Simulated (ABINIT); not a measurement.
# Beyond one shot: LiTaO3 (R3c), part 2 of 3

Aim: iterate the self-energy on LiTaO3 (R3c) and follow the gap from cycle to cycle.

ABINIT 10.8.3; LDA and many-body steps on it, plane waves. Known limits of the many-body steps: not at the basis limit; no spin-orbit coupling; coarse k mesh.

So far. Step 5 (evGW0, cycle 1): Against G0W0 in ABINIT (2×2×2 mesh, 104 bands, screening to 106.1 eV, Godby-Needs plasmon pole), the gap moves by +0.400 eV. This first cycle still uses the starting levels; it takes the full correction, at all points of the mesh, and its linearised value is 5.889 eV. Step 6 (evGW0, cycle 2): Against the cycle before, the gap moves by −0.138 eV.

## (7) evGW0, cycle 3

Level of this step: evGW0 on LDA, plane waves, norm-conserving pseudopotentials (ABINIT).

run.abi

```
acell 3*1.0 Angstrom
rprim 
  2.576999999999 1.487831643701 4.594333333300
  -2.576999999999 1.487831643701 4.594333333300
  -0.000000000000 -2.975663287402 4.594333333300
ntypat 3
znucl 3 73 8
natom 10
typat 1 1 2 2 3 3 3 3 3 3
xred 
  0.280800000000 0.280800000000 0.280800000000
  0.780800000000 0.780800000000 0.780800000000
  0.000900000000 0.000900000000 0.000900000000
  0.500900000000 0.500900000000 0.500900000000
  0.119270000000 0.363700000000 0.726430000000
  0.726430000000 0.119270000000 0.363700000000
  0.363700000000 0.726430000000 0.119270000000
  0.226430000000 0.863700000000 0.619270000000
  0.863700000000 0.619270000000 0.226430000000
  0.619270000000 0.226430000000 0.863700000000
pp_dirpath "pseudos"
pseudos "Li.upf, Ta.upf, O.upf"
ecut 36
ngkpt 2 2 2
nshiftk 1
shiftk 0 0 0
kptopt 1
chksymbreak 0
istwfk *1
occopt 1
irdwfk 1
optdriver 4
nband 104
gwcalctyp 10
ecutsigx 36
symsigma 1
nkptgw 4
kptgw 
  0.0000000000 0.0000000000 0.0000000000
  0.5000000000 0.0000000000 0.0000000000
  0.5000000000 0.5000000000 0.0000000000
  0.5000000000 0.5000000000 0.5000000000
bdgw 
  17 46
  17 46
  17 46
  17 46
ecuteps 3.9
irdscr 1
ppmodel 1
irdqps 1
indata_prefix "in"
outdata_prefix "out"
tmpdata_prefix "tmp"
```

Started as:

```
OMP_NUM_THREADS=1 mpirun -n 4 abinit run.abi > log
```

The log of the run:

```text
.Version 10.8.3 of ABINIT. v10.8.2 released Aug 2026.

 Symmetries : space group R3 c (#161); Bravais hR (rhombohedral)
[... echo of the input left out ...]
== DATASET  1 ==================================================================
-   mpi_nproc: 4, omp_nthreads: 1 (-1 if OMP is not activated)

--- !DatasetInfo
iteration_state: {dtset: 1, }
dimensions: {natom: 10, nkpt: 4, mband: 104, nsppol: 1, nspinor: 1, nspden: 1, mpw: 7372, }
cutoff_energies: {ecut:  36.0, pawecutdg:  -1.0, }
[...]
.  kptgw no:  2; Maximum DeltaE = (  -0.004   0.000) for band index: 28
.  kptgw no:  3; Maximum DeltaE = (  -0.004   0.000) for band index: 27
.  kptgw no:  4; Maximum DeltaE = (  -0.003   0.000) for band index: 30

== END DATASET(S) ==============================================================
================================================================================

 -outvars: echo values of variables after computation  --------
           etotal      0.0000000000E+00
            nband         104
             nkpt           4
          spgroup         161
 [... the other variables as echoed above ...]

 Calculation completed.
```

Wall time 88 s (4 MPI ranks of Arm Neoverse V1, shared host); peak memory 2.7 GiB; 5.8 min of CPU time.

Numbers from this step:

* quasiparticle gap on the mesh: 6.155 eV
* gap of the density functional on the mesh: 3.817 eV
* k of the valence top: 0, 0, 0
* k of the conduction bottom: 0, 0, 0
* least direct quasiparticle gap on the computed points: 6.155 eV

Against the cycle before, the gap moves by +0.004 eV.

## (8) Screening, 2×2×2 mesh, 104 bands, screening to 106.1 eV

This step: RPA screening on LDA, plane waves, norm-conserving pseudopotentials.

Edit run.abi of step 7 so:

```diff
@@ -31,22 +31,13 @@
 irdwfk 1
-optdriver 4
+optdriver 3
 nband 104
+ecuteps 3.9
+inclvkb 2
+awtr 1
+symchi 1
 gwcalctyp 10
-ecutsigx 36
-symsigma 1
-nkptgw 4
-kptgw 
-  0.0000000000 0.0000000000 0.0000000000
-  0.5000000000 0.0000000000 0.0000000000
-  0.5000000000 0.5000000000 0.0000000000
-  0.5000000000 0.5000000000 0.5000000000
-bdgw 
-  17 46
-  17 46
-  17 46
-  17 46
-ecuteps 3.9
-irdscr 1
-ppmodel 1
-irdqps 1
+mbpt_sciss 2.374 eV
+nqptdm 1
+qptdm 
+  0 0 0
 indata_prefix "in"
```

The log of the run:

```text
.Version 10.8.3 of ABINIT. v10.8.2 released Aug 2026.

 Symmetries : space group R3 c (#161); Bravais hR (rhombohedral)
[... echo of the input left out ...]
== DATASET  1 ==================================================================
-   mpi_nproc: 4, omp_nthreads: 1 (-1 if OMP is not activated)

--- !DatasetInfo
iteration_state: {dtset: 1, }
dimensions: {natom: 10, nkpt: 4, mband: 104, nsppol: 1, nspinor: 1, nspden: 1, mpw: 7372, }
cutoff_energies: {ecut:  36.0, pawecutdg:  -1.0, }
electrons: {nelect:   6.80000000E+01, charge:   0.00000000E+00, occopt:   1.00000000E+00, tsmear:   1.00000000E-02, }

 SCREENING: Calculation of the susceptibility and dielectric matrices

 Based on a program developped by R.W. Godby, V. Olevano, G. Onida, and L. Reining.
 Incorporated in ABINIT by V. Olevano, G.-M. Rignanese, and M. Torrent.
.Using double precision arithmetic ; gwpc =  8

[... cell and pseudopotentials left out ...]
--------------------------------------------------------------------------------

 ==== K-mesh for the wavefunctions ====
 Number of points in the irreducible wedge :     4
[... list of points left out ...]
 Together with  6 symmetry operations and time-reversal symmetry
 yields     8 points in the full Brillouin Zone.

 ==== Q-mesh for the screening function ====
 Number of points in the irreducible wedge :     4
[... list of points left out ...]
 Together with  6 symmetry operations and time-reversal symmetry
 yields     8 points in the full Brillouin Zone.

 setmesh: FFT mesh size selected  =    40x   40x   40
          total number of points  =        64000

 vcoul_init : cutoff-mode = AUXILIARY_FUNCTION
 q-points for optical limit:   1
     1)      0.000010    0.000020    0.000030

 Dielectric matrix will be calculated only for some
 selected q points provided by the user through the input variables
 nqptdm and qptdm

- screening: taking advantage of time-reversal symmetry
- Maximum band index for partially occupied states nbvw = 34
- Remaining bands to be divided among processors   nbcw = 70
- Number of bands treated by each node ~17

 rdqps: reading QP wavefunctions of the previous step
        looking for file in_QPS
 file not found, 1st iteration initialized with KS eigenelements

 screening : performing a first self-consistency
 update of the energies in W by a scissor operator
 applying a scissor operator of [eV] :   2.374

 Number of electrons calculated from density =   68.0000; Expected =   68.0000
 average of density, n =  0.095339
 r_s =    1.3579
 omega_plasma =   29.7845 [eV]

 calculating chi0 at frequencies [eV] :
  1    0.000000E+00    0.000000E+00
  2    0.000000E+00    2.978453E+01

--------------------------------------------------------------------------------
  q-point number  1        q = ( 0.000000, 0.000000, 0.000000) [r.l.u.]
--------------------------------------------------------------------------------
[... chi0 elements left out ...]
 For q-point:  0.000010 0.000020 0.000030
  dielectric constant =   4.2400
  dielectric constant without local fields =   4.5072

  Average fulfillment of the sum rule on Im[epsilon] for q-point    1 :     50.28  [%]
[... wings left out ...]
== END DATASET(S) ==============================================================
================================================================================

 -outvars: echo values of variables after computation  --------
           etotal      0.0000000000E+00
            nband         104
             nkpt           4
          spgroup         161
 [... the other variables as echoed above ...]

 Calculation completed.
```

Wall time 31 s (4 MPI ranks); peak memory 1.7 GiB; 2.1 min of CPU time.

This step gave:

```
ε∞ with local fields, on this mesh, along the program's q direction : 4.24
the same without local fields                                       : 4.507
plasma frequency                                                    : 29.78 eV
plane waves in the screening matrix                                 : 277
```

This screening uses the functional's bands under a rigid shift, the mean opening of the cycle before.

## (9) Screening, 2×2×2 mesh, 104 bands, screening to 106.1 eV

This step: RPA screening on LDA from quasiparticle energies, plane waves, norm-conserving pseudopotentials.

Edit run.abi of step 8 so:

```diff
@@ -37,7 +37,9 @@
 symchi 1
+irdqps 1
 gwcalctyp 10
-mbpt_sciss 2.374 eV
-nqptdm 1
+nqptdm 3
 qptdm 
-  0 0 0
+  0.5000000000 0.0000000000 0.0000000000
+  0.5000000000 0.5000000000 0.0000000000
+  0.5000000000 0.5000000000 0.5000000000
 indata_prefix "in"
```

mrgscr.stdin

```
2
merged
q0_SCR
out_SCR
1
```

Started as:

```
OMP_NUM_THREADS=1 mpirun -n 4 abinit run.abi > log; mrgscr < mrgscr.stdin
```

The log of the run:

```text
.Version 10.8.3 of ABINIT. v10.8.2 released Aug 2026.

 Symmetries : space group R3 c (#161); Bravais hR (rhombohedral)
[... echo of the input left out ...]
== DATASET  1 ==================================================================
-   mpi_nproc: 4, omp_nthreads: 1 (-1 if OMP is not activated)

--- !DatasetInfo
iteration_state: {dtset: 1, }
dimensions: {natom: 10, nkpt: 4, mband: 104, nsppol: 1, nspinor: 1, nspden: 1, mpw: 7372, }
cutoff_energies: {ecut:  36.0, pawecutdg:  -1.0, }
[...]
q-point number  1        q = ( 0.500000, 0.000000, 0.000000) [r.l.u.]
--------------------------------------------------------------------------------
[... chi0 elements left out ...]
  Average fulfillment of the sum rule on Im[epsilon] for q-point    2 :     57.43  [%]

--------------------------------------------------------------------------------
  q-point number  2        q = ( 0.500000, 0.500000, 0.000000) [r.l.u.]
--------------------------------------------------------------------------------
[... chi0 elements left out ...]
  Average fulfillment of the sum rule on Im[epsilon] for q-point    3 :     55.85  [%]

 [... 1 further q-points ...]
```

Run time: 15 s. Hardware: 4 MPI ranks; peak memory 1.2 GiB.

Numbers from this step:

| Quantity | Value |
| --- | --- |
| plasma frequency | 29.78 eV |
| plane waves in the screening matrix | 277 |

This screening reads the quasiparticle levels of the cycle before.

## (10) evGW, cycle 1

This step: evGW on LDA, plane waves, norm-conserving pseudopotentials.

Edit run.abi of step 9 so:

```diff
@@ -31,12 +31,10 @@
 irdwfk 1
-optdriver 3
+optdriver 4
 nband 104
-ecuteps 3.9
-inclvkb 2
-awtr 1
-symchi 1
-irdqps 1
 gwcalctyp 10
-nqptdm 3
-qptdm 
+ecutsigx 36
+symsigma 1
+nkptgw 4
+kptgw 
+  0.0000000000 0.0000000000 0.0000000000
   0.5000000000 0.0000000000 0.0000000000
@@ -44,2 +42,11 @@
   0.5000000000 0.5000000000 0.5000000000
+bdgw 
+  17 46
+  17 46
+  17 46
+  17 46
+ecuteps 3.9
+irdscr 1
+ppmodel 1
+irdqps 1
 indata_prefix "in"
```

Started as:

```
OMP_NUM_THREADS=1 mpirun -n 4 abinit run.abi > log
```

The log of the run:

```text
.Version 10.8.3 of ABINIT. v10.8.2 released Aug 2026.

 Symmetries : space group R3 c (#161); Bravais hR (rhombohedral)
[... echo of the input left out ...]
== DATASET  1 ==================================================================
-   mpi_nproc: 4, omp_nthreads: 1 (-1 if OMP is not activated)

--- !DatasetInfo
iteration_state: {dtset: 1, }
dimensions: {natom: 10, nkpt: 4, mband: 104, nsppol: 1, nspinor: 1, nspden: 1, mpw: 7372, }
cutoff_energies: {ecut:  36.0, pawecutdg:  -1.0, }
[...]
.  kptgw no:  2; Maximum DeltaE = (  -0.213   0.000) for band index:  2
.  kptgw no:  3; Maximum DeltaE = (  -0.227   0.000) for band index:  3
.  kptgw no:  4; Maximum DeltaE = (   0.170   0.000) for band index:  5

== END DATASET(S) ==============================================================
================================================================================

 -outvars: echo values of variables after computation  --------
           etotal      0.0000000000E+00
            nband         104
             nkpt           4
          spgroup         161
 [... the other variables as echoed above ...]

 Calculation completed.
```

Run time: 93 s. Hardware: 4 MPI ranks; peak memory 2.7 GiB.

This step gave:

```yaml
quasiparticle_gap_on_the_mesh: 6.628 eV
gap_of_the_density_functional_on_the_mesh: 3.817 eV
k_of_the_valence_top: 0, 0, 0
k_of_the_conduction_bottom: 0, 0, 0
least_direct_quasiparticle_gap_on_the_computed_points: 6.628 eV
```

Against G0W0 in ABINIT (2×2×2 mesh, 104 bands, screening to 106.1 eV, Godby-Needs plasmon pole), the gap moves by +0.739 eV.

## (11) Screening, 2×2×2 mesh, 104 bands, screening to 106.1 eV

This step: RPA screening on LDA, plane waves, norm-conserving pseudopotentials.

Edit run.abi of step 10 so:

```diff
@@ -31,22 +31,13 @@
 irdwfk 1
-optdriver 4
+optdriver 3
 nband 104
+ecuteps 3.9
+inclvkb 2
+awtr 1
+symchi 1
 gwcalctyp 10
-ecutsigx 36
-symsigma 1
-nkptgw 4
-kptgw 
-  0.0000000000 0.0000000000 0.0000000000
-  0.5000000000 0.0000000000 0.0000000000
-  0.5000000000 0.5000000000 0.0000000000
-  0.5000000000 0.5000000000 0.5000000000
-bdgw 
-  17 46
-  17 46
-  17 46
-  17 46
-ecuteps 3.9
-irdscr 1
-ppmodel 1
-irdqps 1
+mbpt_sciss 2.859 eV
+nqptdm 1
+qptdm 
+  0 0 0
 indata_prefix "in"
```

The log of the run:

```text
.Version 10.8.3 of ABINIT. v10.8.2 released Aug 2026.

 Symmetries : space group R3 c (#161); Bravais hR (rhombohedral)
[... echo of the input left out ...]
== DATASET  1 ==================================================================
-   mpi_nproc: 4, omp_nthreads: 1 (-1 if OMP is not activated)

--- !DatasetInfo
iteration_state: {dtset: 1, }
dimensions: {natom: 10, nkpt: 4, mband: 104, nsppol: 1, nspinor: 1, nspden: 1, mpw: 7372, }
cutoff_energies: {ecut:  36.0, pawecutdg:  -1.0, }
[...]
[... chi0 elements left out ...]
 For q-point:  0.000010 0.000020 0.000030
  dielectric constant =   4.0955
  dielectric constant without local fields =   4.3444

  Average fulfillment of the sum rule on Im[epsilon] for q-point    1 :     51.15  [%]
[... wings left out ...]
== END DATASET(S) ==============================================================
================================================================================

 -outvars: echo values of variables after computation  --------
           etotal      0.0000000000E+00
            nband         104
             nkpt           4
          spgroup         161
 [... the other variables as echoed above ...]

 Calculation completed.
```

Wall time 32 s (4 MPI ranks); peak memory 1.7 GiB.

Numbers from this step:

```
ε∞ with local fields, on this mesh, along the program's q direction : 4.096
the same without local fields                                       : 4.344
plasma frequency                                                    : 29.78 eV
plane waves in the screening matrix                                 : 277
```

This screening uses the functional's bands under a rigid shift, the mean opening of the cycle before.

## (12) Screening, 2×2×2 mesh, 104 bands, screening to 106.1 eV

This step: RPA screening on LDA from quasiparticle energies, plane waves, norm-conserving pseudopotentials.

Edit run.abi of step 11 so:

```diff
@@ -37,7 +37,9 @@
 symchi 1
+irdqps 1
 gwcalctyp 10
-mbpt_sciss 2.859 eV
-nqptdm 1
+nqptdm 3
 qptdm 
-  0 0 0
+  0.5000000000 0.0000000000 0.0000000000
+  0.5000000000 0.5000000000 0.0000000000
+  0.5000000000 0.5000000000 0.5000000000
 indata_prefix "in"
```

mrgscr.stdin is that of step 9.

Started as:

```
OMP_NUM_THREADS=1 mpirun -n 4 abinit run.abi > log; mrgscr < mrgscr.stdin
```

The log of the run:

```text
.Version 10.8.3 of ABINIT. v10.8.2 released Aug 2026.

 Symmetries : space group R3 c (#161); Bravais hR (rhombohedral)
[... echo of the input left out ...]
== DATASET  1 ==================================================================
-   mpi_nproc: 4, omp_nthreads: 1 (-1 if OMP is not activated)

--- !DatasetInfo
iteration_state: {dtset: 1, }
dimensions: {natom: 10, nkpt: 4, mband: 104, nsppol: 1, nspinor: 1, nspden: 1, mpw: 7372, }
cutoff_energies: {ecut:  36.0, pawecutdg:  -1.0, }
[...]
q-point number  1        q = ( 0.500000, 0.000000, 0.000000) [r.l.u.]
--------------------------------------------------------------------------------
[... chi0 elements left out ...]
  Average fulfillment of the sum rule on Im[epsilon] for q-point    2 :     58.28  [%]

--------------------------------------------------------------------------------
  q-point number  2        q = ( 0.500000, 0.500000, 0.000000) [r.l.u.]
--------------------------------------------------------------------------------
[... chi0 elements left out ...]
  Average fulfillment of the sum rule on Im[epsilon] for q-point    3 :     56.62  [%]

 [... 1 further q-points ...]
```

The job ended after 16 s (4 MPI ranks; peak memory 1.2 GiB).

Numbers from this step:

- plasma frequency: 29.78 eV
- plane waves in the screening matrix: 277

This screening reads the quasiparticle levels of the cycle before.

## (13) evGW, cycle 2

This step: evGW on LDA, plane waves, norm-conserving pseudopotentials.

Edit run.abi of step 12 so:

```diff
@@ -31,12 +31,10 @@
 irdwfk 1
-optdriver 3
+optdriver 4
 nband 104
-ecuteps 3.9
-inclvkb 2
-awtr 1
-symchi 1
-irdqps 1
 gwcalctyp 10
-nqptdm 3
-qptdm 
+ecutsigx 36
+symsigma 1
+nkptgw 4
+kptgw 
+  0.0000000000 0.0000000000 0.0000000000
   0.5000000000 0.0000000000 0.0000000000
@@ -44,2 +42,11 @@
   0.5000000000 0.5000000000 0.5000000000
+bdgw 
+  17 46
+  17 46
+  17 46
+  17 46
+ecuteps 3.9
+irdscr 1
+ppmodel 1
+irdqps 1
 indata_prefix "in"
```

Started as:

```
OMP_NUM_THREADS=1 mpirun -n 4 abinit run.abi > log
```

The log of the run:

```text
.Version 10.8.3 of ABINIT. v10.8.2 released Aug 2026.

 Symmetries : space group R3 c (#161); Bravais hR (rhombohedral)
[... echo of the input left out ...]
== DATASET  1 ==================================================================
-   mpi_nproc: 4, omp_nthreads: 1 (-1 if OMP is not activated)

--- !DatasetInfo
iteration_state: {dtset: 1, }
dimensions: {natom: 10, nkpt: 4, mband: 104, nsppol: 1, nspinor: 1, nspden: 1, mpw: 7372, }
cutoff_energies: {ecut:  36.0, pawecutdg:  -1.0, }
[...]
.  kptgw no:  2; Maximum DeltaE = (  -0.032  -0.000) for band index:  3
.  kptgw no:  3; Maximum DeltaE = (  -0.032   0.000) for band index:  3
.  kptgw no:  4; Maximum DeltaE = (   0.023   0.000) for band index: 11

== END DATASET(S) ==============================================================
================================================================================

 -outvars: echo values of variables after computation  --------
           etotal      0.0000000000E+00
            nband         104
             nkpt           4
          spgroup         161
 [... the other variables as echoed above ...]

 Calculation completed.
```

Elapsed: 86 s, on 4 MPI ranks; peak memory 2.7 GiB.

Numbers from this step:

```
quasiparticle gap on the mesh                         : 6.696 eV
gap of the density functional on the mesh             : 3.817 eV
k of the valence top                                  : 0, 0, 0
k of the conduction bottom                            : 0, 0, 0
least direct quasiparticle gap on the computed points : 6.696 eV
```

Against the cycle before, the gap moves by +0.068 eV.

## (14) Screening, 2×2×2 mesh, 104 bands, screening to 106.1 eV

This step: RPA screening on LDA, plane waves, norm-conserving pseudopotentials.

Edit run.abi of step 13 so:

```diff
@@ -31,22 +31,13 @@
 irdwfk 1
-optdriver 4
+optdriver 3
 nband 104
+ecuteps 3.9
+inclvkb 2
+awtr 1
+symchi 1
 gwcalctyp 10
-ecutsigx 36
-symsigma 1
-nkptgw 4
-kptgw 
-  0.0000000000 0.0000000000 0.0000000000
-  0.5000000000 0.0000000000 0.0000000000
-  0.5000000000 0.5000000000 0.0000000000
-  0.5000000000 0.5000000000 0.5000000000
-bdgw 
-  17 46
-  17 46
-  17 46
-  17 46
-ecuteps 3.9
-irdscr 1
-ppmodel 1
-irdqps 1
+mbpt_sciss 2.925 eV
+nqptdm 1
+qptdm 
+  0 0 0
 indata_prefix "in"
```

The log of the run:

```text
.Version 10.8.3 of ABINIT. v10.8.2 released Aug 2026.

 Symmetries : space group R3 c (#161); Bravais hR (rhombohedral)
[... echo of the input left out ...]
== DATASET  1 ==================================================================
-   mpi_nproc: 4, omp_nthreads: 1 (-1 if OMP is not activated)

--- !DatasetInfo
iteration_state: {dtset: 1, }
dimensions: {natom: 10, nkpt: 4, mband: 104, nsppol: 1, nspinor: 1, nspden: 1, mpw: 7372, }
cutoff_energies: {ecut:  36.0, pawecutdg:  -1.0, }
[...]
[... chi0 elements left out ...]
 For q-point:  0.000010 0.000020 0.000030
  dielectric constant =   4.0769
  dielectric constant without local fields =   4.3236

  Average fulfillment of the sum rule on Im[epsilon] for q-point    1 :     51.27  [%]
[... wings left out ...]
== END DATASET(S) ==============================================================
================================================================================

 -outvars: echo values of variables after computation  --------
           etotal      0.0000000000E+00
            nband         104
             nkpt           4
          spgroup         161
 [... the other variables as echoed above ...]

 Calculation completed.
```

Run time: 30 s. Hardware: 4 MPI ranks; peak memory 1.7 GiB.

This step gave:

```yaml
eps_infinity_with_local_fields_on_this_mesh_along_the_program_s_q_direction: 4.077
the_same_without_local_fields: 4.324
plasma_frequency: 29.78 eV
plane_waves_in_the_screening_matrix: 277
```

This screening uses the functional's bands under a rigid shift, the mean opening of the cycle before.

(Part 2 of 3 ends here.)

[Paths, hosts, dates, memory and timing lines, banners, echoed tables and standing remarks are left out of the program output.]

[Logs are printed without paths, hosts, clocks, repeated set-up lines and the standing remarks that a program may print on its own settings, such as how far it seeks lower states.]

[Runs of the session that timed out or met a known fault of the program may be left out.]

[Hosts, paths, dates, database ids (printed as entryN), source tags and the programs' standing remarks are cut or masked in the printed files.]

[G0W0 gaps are taken among the corrected bands and points alone; a level outside them can change the order at an edge.]

[Where the unnamed code stands beside ABINIT at settings called matched, ABINIT's density can come from a denser mesh and the files from another edition; pairs whose starting gaps differed by over 0.03 eV were left out, so agreement reads better than it is.]
